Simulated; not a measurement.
# H6PbCNCl3 (Pm): band gap by G0W0 on HSE06

Wanted: the gap of H6PbCNCl3 (Pm) with a many-body correction, and the time that it takes.

Method: HSE06, then G0W0 on it, plane waves, PAW, in the unnamed code.

## 1. The structure

Symmetry: Pm, No. 6, monoclinic system. The conventional cell has a = 5.753 Å, b = 5.765 Å, c = 5.855 Å, α = 90.00°, β = 90.03°, γ = 90.00°. Nearest to H lie 1 C at 1.09 Å. Nearest to H lie 1 N at 1.04 Å. Pb has 6 Cl at 2.88 to 2.99 Å nearest. C has 3 H at 1.09 Å and 1 N at 1.49 Å nearest. Farther neighbours and most contacts between anions are not listed.

The cell and positions are those that the Materials Project relaxed with its own functionals (PBE, PBE+U or r2SCAN), kept fixed. Spin-orbit coupling is left out unless a step names it. The default PAW set here is soft_2. Its files were made with PBE.

## 2. The starting point: HSE06

HSE06 mixes in a quarter of exact exchange at short range.

This step: DFT, HSE06, plane waves, PAW.

The input, input.yaml:

```yaml
crystal:
  lattice:
    - [5.752832, 0.0, 0.0]
    - [0.0, 5.764671, 0.0]
    - [-0.002604, 0.0, 5.855201]
  atoms:
    - { symbol: H, position: [0.879476, 0.5, 0.790423] }
    - { symbol: H, position: [0.813252, 0.344072, 0.047387] }
    - { symbol: H, position: [0.813252, 0.655928, 0.047387] }
    - { symbol: H, position: [0.229661, 0.354316, 0.978538] }
    - { symbol: H, position: [0.229661, 0.645684, 0.978538] }
    - { symbol: H, position: [0.170957, 0.5, 0.216412] }
    - { symbol: Pb, position: [0.473988, 0.0, 0.483874] }
    - { symbol: C, position: [0.894268, 0.5, 0.976848] }
    - { symbol: "N", position: [0.144932, 0.5, 0.040731] }
    - { symbol: Cl, position: [0.427891, 0.0, 0.975558] }
    - { symbol: Cl, position: [0.429192, 0.5, 0.520036] }
    - { symbol: Cl, position: [0.971826, 0.0, 0.43966] }
kpoints:
  mp_grid: { grid: [4, 4, 4] }
  band_path:
    path:
      - [0.0, 0.0, 0.0]
      - [0.0, 0.5, 0.0]
      - [0.0, 0.5, 0.5]
      - [0.0, 0.0, 0.5]
      - [-0.5, 0.0, 0.5]
      - [-0.5, 0.5, 0.5]
      - [-0.5, 0.5, 0.0]
      - [-0.5, 0.0, 0.0]
      - [-0.5, 0.45, 0.5]
    npoints: 1
hamiltonian:
  xc: hse06
scf:
  occupations: { method: fixed }
  n_extra_bands: 8
output:
  eigenvalues: true
```

Run with:

```
dft run input.yaml --threads 3 --pin off --max-ram 92160MiB --backend cuda --events-out ev --progress --plain --runs-dir out --devices 1 --max-vram 13GiB
```

Numbers of over 12 decimals in the logs are rounded to 6 here.

Log:

```text
scf.n_extra_bands = 8 over 25 filled bands (N_el = 50.0): the run solves 33 bands
GPUs: using 1 of 1 available (devices: 1).
Engine: dft, x86_64-unknown-linux-gnu
Pseudopotentials: kind: paw
Pseudopotential: H, paw, valence charge 1, recommended cutoff 420 eV (normal), H.paw
Pseudopotential: Pb, paw, valence charge 14, recommended cutoff 420 eV (normal), Pb.paw
Pseudopotential: C, paw, valence charge 4, recommended cutoff 420 eV (normal), C.paw
Pseudopotential: N, paw, valence charge 5, recommended cutoff 420 eV (normal), N.paw
Pseudopotential: Cl, paw, valence charge 7, recommended cutoff 420 eV (normal), Cl.paw
Functional definition: HSE06
  parameter a = 0.25
  parameter omega = 0.11/bohr
  exchange = pbe_x - a*pbe_x_sr(omega) + a*exact_x_sr(omega)
  correlation = pbe_c
davidson cushion auto → on  (no smearing: the cushion is to keep the highest requested band from converging to the state above it; pin scf.eigensolver.cushion to override)
device memory: the entry about to start is reckoned to put 2.0 GiB on a device that reports 65.2 GiB free (of which the cap on the GPU budget leaves the run 13.0 GiB)
GPU FFT provider: cuFFT
GPU libraries: cuBLAS 13.8.2, cuFFT 12.4.0, cuSOLVER 12.3.4
Crystal: 12 atoms, lattice volume = 194.177 Å³
Basis set: ecut = 420 eV, 3807 PW (Γ)
Bands: 33, of which v1, the nominal top of the filled ones, is band 25 counted from 1 (24 counted from 0)
Symmetry: 2 space group operations
Space group: Pm (ITA 6), of the structure as read, at distance tolerance 5.8e-5 Å
k-points: 30 of 64 (time reversal used)
Non-local potential: H, projectors of the file, l = 0: 2, l = 1: 1
Non-local potential: Pb, projectors of the file, l = 0: 2, l = 1: 2, l = 2: 2, l = 3: 2
Non-local potential: C, projectors of the file, l = 0: 2, l = 1: 2, l = 2: 1
Non-local potential: N, projectors of the file, l = 0: 2, l = 1: 2, l = 2: 1
Non-local potential: Cl, projectors of the file, l = 0: 2, l = 1: 2, l = 2: 2
PAW form: soft (Blöchl's): semilocal exchange-correlation on the pseudo side does not see the compensation charge
PAW frozen core: Pb, regenerated for the run's functional, and the local potential with it (the file was generated under x = pbe(κ = 0.804, μ = 0.219515), c = pbe(β = 0.066725))
PAW frozen core: C, regenerated for the run's functional, and the local potential with it (the file was generated under x = pbe(κ = 0.804, μ = 0.219515), c = pbe(β = 0.066725))
PAW frozen core: N, regenerated for the run's functional, and the local potential with it (the file was generated under x = pbe(κ = 0.804, μ = 0.219515), c = pbe(β = 0.066725))
PAW frozen core: Cl, regenerated for the run's functional, and the local potential with it (the file was generated under x = pbe(κ = 0.804, μ = 0.219515), c = pbe(β = 0.066725))
PAW one-centre angular grid: H, 110 points (default); XC on 64 Gauss nodes
PAW one-centre angular grid: Pb, 590 points (default); XC on 64 Gauss nodes
PAW one-centre angular grid: C, 110 points (default); XC on 64 Gauss nodes
PAW one-centre angular grid: N, 110 points (default); XC on 64 Gauss nodes
PAW one-centre angular grid: Cl, 110 points (default); XC on 64 Gauss nodes
Initial density: superposition of atomic densities (neutral atoms: chi_scale 0, normalization atom), corrected by the library's trained network
Initial wavefunctions: pseudopotential atomic-orbital guess
GPU buffer pool allocated for 64000 grid points (all kernels)
GPU transforms: local potential and band sums: pruned to the plane-wave sphere, on 40×40×40
Functional: x = pbe(κ = 0.804, μ = 0.219515), c = pbe(β = 0.066725), warm-up for x = pbe(κ = 0.804, μ = 0.219515) + 0.25 (exact − pbe) at short range (hse, ω = 0.207870 Å⁻¹), c = pbe(β = 0.066725); HSE06 as pw.x's `hse` composes it (authors' and Libxc's form: `xc: wpbeh`)
SCF iter   1: F=—  HF=-15882.431688 eV  |F-HF|=—  |Δ(HF+E_count)|=         —  Δρ=1.76e-3  dr2=6.49e-3  ethr=1.77e-3  ⟨swp⟩=11.0  Hψ=5021  notcnv=0
preconditioner: auto → none  [insulator: Δε(μ)=2.588 eV  Ē_g=14.315 eV  n_scr=28 (ndim 8)  ℏωp=18.8 eV  f_vac=0.116]
SCF iter   2: F=—  HF=-15882.431704 eV  |F-HF|=—  |Δ(HF+E_count)|=   1.57e-5  Δρ=8.42e-4  dr2=1.04e-3  ethr=1.30e-5  ⟨swp⟩=5.0  Hψ=3411  notcnv=0  defer=1
SCF iter   3: F=-15882.431670 eV  HF=-15882.431572 eV  |F-HF|=9.82e-5  |Δ(HF+E_count)|=   1.32e-4  Δρ=3.16e-4  dr2=1.38e-4  ethr=2.08e-6  ⟨swp⟩=4.0  Hψ=2798  notcnv=0
SCF 1 stopped early in 3 iterations: F = -15882.431670 eV  dr2 = 1.38e-4
  greatest PAW one-centre occupation: 0.982 electrons in one spin orbital (limit 2), on the Pb atom at site 6 (counted from 0), in its partial waves of l = 2
device memory: the entry about to start is reckoned to put 2.6 GiB (of the 2.9 GiB reckoned in all, the device holds 0.3 GiB already) on a device that reports 68.6 GiB free (of which the cap on the GPU budget leaves the run 12.7 GiB)
GPU FFT provider: cuFFT
GPU libraries: cuBLAS 13.8.2, cuFFT 12.4.0, cuSOLVER 12.3.4
Initial density: handed on by an earlier stage of this run
Initial wavefunctions: those handed on with the density
GPU buffer pool allocated for 64000 grid points (all kernels)
GPU transforms: local potential and band sums: pruned to the plane-wave sphere, on 40×40×40
Functional: x = pbe(κ = 0.804, μ = 0.219515) + 0.25 (exact − pbe) at short range (hse, ω = 0.207870 Å⁻¹), c = pbe(β = 0.066725); HSE06 as pw.x's `hse` composes it (authors' and Libxc's form: `xc: wpbeh`)
Exchange kernel: α = 0.2500, screened, ω = 0.2079 Å⁻¹, Wigner–Seitz truncation, v(0) = 1046.6703 eV·Å³, q-mesh 4×4×4, nearest image of the exchange supercell L = 23.01 Å, pair-density grid 30×30×30, without the augmentation charges, whose exchange is taken in its separable form by FFT convolution over the k-point mesh (sized by the pseudopotential files, 40×40×40 at the most), smooth part of the exact exchange by density-matrix convolution in up to 9.63 GiB of GPU memory as planned if the GPU has room (build and FFT work areas not counted)
Frozen-core exchange: fock
SCF iter   1: F=—  HF=-15888.256103 eV  |F-HF|=—  |Δ(HF+E_count)|=         —  Δρ=4.68e-3  dr2=3.34e-2  ethr=2.76e-6  ⟨swp⟩=9.2  Hψ=5458  notcnv=0
preconditioner: auto → none  [insulator: Δε(μ)=3.349 eV  Ē_g=15.765 eV  n_scr=28 (ndim 8)  ℏωp=18.5 eV  f_vac=0.115]
SCF iter   2: F=—  HF=-15888.245166 eV  |F-HF|=—  |Δ(HF+E_count)|=   1.09e-2  Δρ=1.85e-3  dr2=4.77e-3  ethr=2.76e-6  ⟨swp⟩=4.4  Hψ=3563  notcnv=0
SCF iter   3: F=—  HF=-15888.254330 eV  |F-HF|=—  |Δ(HF+E_count)|=   9.16e-3  Δρ=8.46e-4  dr2=1.27e-3  ethr=2.76e-6  ⟨swp⟩=4.9  Hψ=3463  notcnv=0
iter 4 solved again at ethr=3.45e-8 eV; its pass at ethr=2.41e-6 eV (dr2=1.73e-5 eV) is discarded
SCF iter   4: F=—  HF=-15888.253914 eV  |F-HF|=—  |Δ(HF+E_count)|=   4.15e-4  Δρ=1.26e-4  dr2=2.81e-5  ethr=3.45e-8  ⟨swp⟩=4.8  Hψ=5335  notcnv=0
SCF iter   5: F=—  HF=-15888.254008 eV  |F-HF|=—  |Δ(HF+E_count)|=   9.36e-5  Δρ=6.82e-5  dr2=1.26e-5  ethr=3.35e-8  ⟨swp⟩=6.0  Hψ=3321  notcnv=0  defer=1
SCF iter   6: F=-15888.254004 eV  HF=-15888.254005 eV  |F-HF|=5.88e-7  |Δ(HF+E_count)|=   3.39e-6  Δρ=1.85e-5  dr2=1.25e-6  ethr=2.42e-8  ⟨swp⟩=4.0  Hψ=2906  notcnv=0
SCF 2 stopped early in 6 iterations: F = -15888.254004 eV  dr2 = 1.25e-6
  greatest PAW one-centre occupation: 0.983 electrons in one spin orbital (limit 2), on the Pb atom at site 6 (counted from 0), in its partial waves of l = 2
hybrid outer 1: dexx = +1.088e-2 eV, tail = 2.38e-5 eV
GPU FFT provider: cuFFT
GPU libraries: cuBLAS 13.8.2, cuFFT 12.4.0, cuSOLVER 12.3.4
GPU buffer pool allocated for 64000 grid points (all kernels)
GPU transforms: local potential and band sums: pruned to the plane-wave sphere, on 40×40×40
Exchange kernel: α = 0.2500, screened, ω = 0.2079 Å⁻¹, Wigner–Seitz truncation, v(0) = 1046.6703 eV·Å³, q-mesh 4×4×4, nearest image of the exchange supercell L = 23.01 Å, pair-density grid 30×30×30, without the augmentation charges, whose exchange is taken in its separable form by FFT convolution over the k-point mesh (sized by the pseudopotential files, 40×40×40 at the most), smooth part of the exact exchange by density-matrix convolution in up to 9.63 GiB of GPU memory as planned if the GPU has room (build and FFT work areas not counted)
Frozen-core exchange: fock
SCF iter   1: F=—  HF=-15888.253899 eV  |F-HF|=—  |Δ(HF+E_count)|=         —  Δρ=2.60e-5  dr2=1.01e-6  ethr=2.38e-7  ⟨swp⟩=4.9  Hψ=2633  notcnv=0
preconditioner: auto → none  [insulator: Δε(μ)=3.330 eV  Ē_g=15.759 eV  n_scr=28 (ndim 8)  ℏωp=18.5 eV  f_vac=0.122]
iter 2 solved again at ethr=1.05e-10 eV; its pass at ethr=1.71e-9 eV (dr2=5.25e-8 eV) is discarded
SCF iter   2: F=-15888.253899 eV  HF=-15888.253899 eV  |F-HF|=8.08e-10  |Δ(HF+E_count)|=   5.11e-8  Δρ=9.96e-6  dr2=7.93e-8  ethr=1.05e-10  ⟨swp⟩=2.3  Hψ=5696  notcnv=0
SCF 3 converged in 2 iterations: F = -15888.253899 eV  dr2 = 7.93e-8
hybrid outer 2: dexx = +2.744e-7 eV, tail = 1.76e-7 eV, Δε = 1.93e-3 eV (about 1.88e-4 eV left of the loop's levels)
the search or the solves at the SCF's close seem to have found levels that the self-consistency loop had missed (the run counts 3). By its estimate they hold under 1e-12 electrons; where the run keeps them, the occupations were computed again with them
device memory: the entry about to start is reckoned to put 0.8 GiB on a device that reports 56.9 GiB free (of which the cap on the GPU budget leaves the run 13.0 GiB)
NSCF: frozen V_eff on 9 k-points
hybrid SCF converged: 2 outer / 8 inner (+3 warm-up), last move |dexx| = 2.74e-7 eV, tail = 1.76e-7 eV
Stability not checked: this state was not tested for a lower state beside it, because the functional holds exact exchange (a hybrid, or Hartree-Fock), whose exchange loop this test does not read (fock_operator; see scf.lower_state_search)
Free energy (F): -15888.253899 eV
Frozen-core exchange: fock
Harris-Foulkes:  -15888.253899 eV  (|F-HF|=8.08e-10)
Internal energy: -15888.253899 eV  (E = F + TS)
E sigma→0 (E₀):  -15888.253899 eV
Fermi energy:    1.204554 eV
--- Per-component energies (eV) ---
  E_band       = -414.163485
  E_kinetic    = 1072.530146
  E_local      = -3123.116096  (includes V_loc(G=0)·N_el)
  E_nonlocal   = 516.538384
  E_hartree    = 1125.008692
  E_xc         = -564.047529
  E_vxc        = -560.768592  (∫ρ·V_xc dr)
  E_exx        = -110.995886  (= α·E_x^exact, valence–valence)
  E_paw        = -12645.851713  (= ΣΔE_a)
  E_vpaw       = -347.364778  (= ΣTr[D̂ρ^β])
  E_aug_tail   = -0.007331  (compensation charges beyond the density's cutoff)
  E_ewald      = -2158.270663
  E_core_change = -0.041903  (= ΣΔE_core)
  E_smearing   = -0.000000  (= −TS)
  E_closure    = -0.000000  (closes the sum)
  Σ components = -15888.253899   (vs F -15888.253899, Δ=0.00e0)
--- Band table (eV; the first three rows and the last of 30) ---
  k-point 0: bands = [... 21 lower, -1.1149, -0.9754, -0.6448, -0.6170, 6.5921, 7.6366, 7.8207, 8.2418, ... 4 higher]
  k-point 1: bands = [... 21 lower, -1.0906, -0.9444, -0.6518, -0.5802, 6.4366, 7.0619, 7.6420, 8.1626, ... 4 higher]
  k-point 2: bands = [... 21 lower, -0.9349, -0.8949, -0.6593, -0.3147, 5.2519, 7.5226, 7.7006, 8.0274, ... 4 higher]
  k-point 29: bands = [... 21 lower, -0.9568, -0.4785, -0.4636, 1.2046, 4.5346, 4.5585, 4.7809, 8.0654, ... 4 higher]
```

It took 42 s on 1 × NVIDIA H100 80GB HBM3 (shared by 6 runs) with 3 threads of AMD EPYC 7R13 (Zen 3), shared host; peak memory 1.7 GiB.

Reading the cycles: dr2 is the Hartree energy of the density residual (eV), the measure of convergence; HF is the Harris–Foulkes estimate of the energy, which meets the free energy F at convergence.

Numbers from this step:

```
gap                     : 3.322 eV
valence top at          : E
conduction bottom at    : k = (-0.500, 0.450, 0.500)
least direct gap        : 3.330 eV
exact-exchange fraction : 0.25
```

Over mesh and listed points the gap is 3.322 eV, from k = (-0.500, 0.500, 0.500) to k = (-0.500, 0.450, 0.500). The least direct gap found is 3.330 eV, at k = (-0.500, 0.500, 0.500). On the 4×4×4 mesh alone the same run gives 3.330 eV, so that mesh misses an edge of HSE06: 3.330 − 3.322 = +0.008 eV.

(Part 1 of 2 ends here.)

[Paths, hosts, dates, memory and timing lines, banners, echoed tables and standing remarks are left out of the program output.]

[Logs are printed without paths, hosts, clocks, repeated set-up lines and the standing remarks that a program may print on its own settings, such as how far it seeks lower states.]

[Runs of the session that timed out or met a known fault of the program may be left out.]

[Cells called generated may have been cut or substituted from an entry of the Crystallography Open Database or the Materials Project.]

[Hosts, paths, dates, database ids (printed as entryN), source tags and the programs' standing remarks are cut or masked in the printed files.]

[Where an RPA ε∞ is given, it is that of the G0W0 mesh and is not shown converged in it. Names of k-points follow the symmetry that the program found, which can be lower than the space group named. Band edges on a path are those of the sampled points; other points can move an edge, and change direct to indirect where valleys lie close.]

[Hybrid gaps are those of their k-mesh and are not shown converged in it.]
